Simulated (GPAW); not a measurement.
The O K edge of atom 3 in FeHO2 (P2_1), with 1 H at 1.00 Å, 1 H at 1.62 Å and 2 Fe at 2.01 Å (distorted tetrahedral, site symmetry 1), was computed in 2 ways: full core hole (charged cell) and no core hole. Program and functional: GPAW, LDA + U, Gaussian full width 0.9 eV up to 4 eV, rising linearly to 3.5 eV at 25 eV; cells of 8 and 16 atoms (the run without a hole in the smaller).

Each run is counted from its own lowest empty level or Fermi level and scaled to a mean of 1 over its first 20 eV.

| E (eV) | run 1 | run 2 |
| --- | --- | --- |
| -2.0 | 0.00 | 0.00 |
| -1.5 | 0.00 | 0.00 |
| -1.0 | 0.00 | 0.00 |
| -0.5 | 0.04 | 0.04 |
| 0.0 | 0.28 | 0.24 |
| 0.5 | 0.65 | 0.47 |
| 1.0 | 0.72 | 0.64 |
| 1.5 | 1.05 | 0.73 |
| 2.0 | 0.83 | 0.34 |
| 2.5 | 0.25 | 0.11 |
| 3.0 | 0.04 | 0.05 |
| 3.5 | 0.06 | 0.11 |
| 4.0 | 0.15 | 0.27 |
| 4.5 | 0.25 | 0.38 |
| 5.0 | 0.33 | 0.49 |
| 5.5 | 0.45 | 0.96 |
| 6.0 | 0.70 | 1.73 |
| 6.5 | 1.01 | 2.10 |
| 7.0 | 1.12 | 2.17 |
| 7.5 | 1.06 | 2.37 |
| 8.0 | 1.10 | 2.61 |
| 8.5 | 1.27 | 2.75 |
| 9.0 | 1.50 | 2.80 |
| 9.5 | 1.82 | 2.71 |
| 10.0 | 2.19 | 2.35 |
| 10.5 | 2.44 | 1.86 |
| 11.0 | 2.56 | 1.46 |
| 11.5 | 2.56 | 1.20 |
| 12.0 | 2.39 | 1.00 |
| 12.5 | 2.06 | 0.83 |
| 13.0 | 1.69 | 0.70 |
| 13.5 | 1.36 | 0.62 |
| 14.0 | 1.12 | 0.57 |
| 14.5 | 0.95 | 0.54 |
| 15.0 | 0.84 | 0.53 |
| 15.5 | 0.75 | 0.51 |
| 16.0 | 0.69 | 0.50 |
| 16.5 | 0.62 | 0.48 |
| 17.0 | 0.56 | 0.45 |
| 17.5 | 0.51 | 0.42 |
| 18.0 | 0.47 | 0.41 |
| 18.5 | 0.45 | 0.40 |
| 19.0 | 0.45 | 0.41 |
| 19.5 | 0.46 | 0.44 |
| 20.0 | 0.47 | 0.47 |
| 20.5 | 0.48 | 0.51 |
| 21.0 | 0.49 | 0.55 |
| 21.5 | 0.51 | 0.57 |
| 22.0 | 0.52 | 0.59 |
| 22.5 | 0.53 | 0.61 |
| 23.0 | 0.55 | 0.61 |
| 23.5 | 0.55 | 0.62 |
| 24.0 | 0.55 | 0.62 |
| 24.5 | 0.54 | 0.62 |
| 25.0 | 0.53 | 0.62 |
| 25.5 | 0.51 | 0.61 |
| 26.0 | 0.50 | 0.61 |
| 26.5 | 0.50 | 0.61 |
| 27.0 | 0.50 | 0.63 |
| 27.5 | 0.51 | 0.67 |
| 28.0 | 0.53 | 0.73 |
| 28.5 | 0.57 | 0.81 |
| 29.0 | 0.63 | 0.89 |
| 29.5 | 0.70 | 0.99 |
| 30.0 | 0.78 | 1.07 |
| 30.5 | 0.86 | 1.15 |
| 31.0 | 0.92 | 1.19 |
| 31.5 | 0.98 | 1.21 |
| 32.0 | 1.01 | 1.21 |

Q: Which run is which?

Run 1: no core hole (area from −2 to 6 eV 2.7, main maxima 1.6 eV (1.08), 7.0 eV (1.12), 11.2 eV (2.58) and 23.7 eV (0.55)). Run 2: full core hole (charged cell) (area from −2 to 6 eV 2.8, main maxima 1.3 eV (0.76) and 9.1 eV (2.80)). With each curve scaled to its own mean, the area from −2 to 6 eV with the hole is 2.8 against 2.7, and the centre of weight from −1 to 20 eV moves by -1.1 eV; the shape changes all the same, by 59 % r.m.s.

Measured cost of the runs behind these results (GPAW, LDA+U, spin-polarised, FeHO2, cutoff 500 eV), all on 4 MPI ranks of Intel Xeon Platinum 8375C at 2.90GHz (Ice Lake), shared host:

| run | atoms | k-mesh | spectrum's k-mesh | empty bands | core hole | wall time |
| --- | --- | --- | --- | --- | --- | --- |
| SCF | 8 | 6×4×3 | – | – | – | 34 s |
| core-level spectrum | 8 | 6×4×3 | 5×4×3 | 57 | – | 52 s |
| core-level spectrum | 16 | 3×3×2 | 3×3×3 | 111 | FCH | 2.2 min |

[Hosts, paths, dates, database ids (printed as entryN), source tags and the programs' standing remarks are cut or masked in the printed files.]

[Lists of maxima count a maximum above −3 eV only where it reaches 4 % of the highest in the window and stands out from its surroundings by 2 % of it (1.5 % where it reaches 55 %); shoulders and weaker maxima are passed over, and of the rest the first, up to two pre-edge ones and the few strongest are named.]
